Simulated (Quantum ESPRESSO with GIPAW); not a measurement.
# From a shielding tensor to span, skew and asymmetry: 19F in Cs2GeF6

A GIPAW calculation (PBEsol, plane-wave PAW, Quantum ESPRESSO with GIPAW in a patched development version; no macroscopic shape term) gives this shielding tensor, in ppm and Cartesian axes, for one F site of Cs2GeF6 (atom 4; bound to GeCs4; site symmetry 4mm):

```
    167.57        0.00        0.00
      0.00      167.57        0.00
      0.00        0.00      292.07
```

The cell is the Fm-3m form of a database entry, atoms relaxed, static and at 0 K, with no spin-orbit coupling beside its heavy atoms.

**Task.** Find the isotropic shielding, the principal values, span and skew, and the reduced anisotropy and asymmetry.

1. The isotropic value is a third of the trace: (167.57 + 167.57 + 292.07) / 3 = 209.1 ppm.

2. Line positions depend to first order on the symmetric part alone, (σ + σᵀ)/2, which here differs from the tensor by rounding at most. Less the isotropic value it is

```
    -41.50        0.00        0.00
      0.00      -41.50        0.00
      0.00        0.00       83.00
```

3. For this traceless matrix D, let p = tr(D²)/6 = 1722 and q = det(D)/2 = 71473. With φ = arccos(q / p^(3/2)) / 3 = 0.00°, the eigenvalues are 2√p cos(φ + 120°·m): 83.0, -41.5 and -41.5. So σ11 = 167.6, σ22 = 167.6 and σ33 = 292.1 ppm.

4. Span Ω = σ33 − σ11 = 124.5 ppm. Skew κ = 3(σ_iso − σ22)/Ω = 1.00.

5. In the Haeberlen order, zz is the value farthest from σ_iso (292.1), yy the nearest (167.6). The reduced anisotropy is σ_zz − σ_iso = 83.0 ppm and η = (σ_yy − σ_xx)/(σ_zz − σ_iso) = 0.00. η = 0 and κ = ±1 follow from the axis through the site.

6. From the shielding alone, a static powder pattern of a rigid site is 124.5 ppm wide, with its peak 124.5 ppm from the most shielded edge; dipolar couplings among these abundant spins would blur it.

Measured cost of this study's runs, whether or not they are used above (PBEsol, Cs2GeF6, 9 atoms, k-mesh 3×3×3, cutoff 55 Ry), all on 4 MPI ranks of Arm Neoverse V2, shared host:

| program | run | wall time |
| --- | --- | --- |
| Quantum ESPRESSO's pw.x | SCF | 22 s |
| Quantum ESPRESSO's gipaw.x | NMR shieldings | 2.7 min |

Each time is that of one step. Some steps read the files of earlier runs, which need not all be listed here.

[Banner, clock, file and message-heading lines were taken out of the pw.x and gipaw.x logs.]

[Logs are printed without paths, hosts, clocks, repeated set-up lines and the standing remarks that a program may print on its own settings, such as how far it seeks lower states.]

[Hosts, paths, dates, database ids (printed as entryN), source tags and the programs' standing remarks are cut or masked in the printed files.]

[This study's Quantum ESPRESSO runs used a patched development version (8.0dev).]
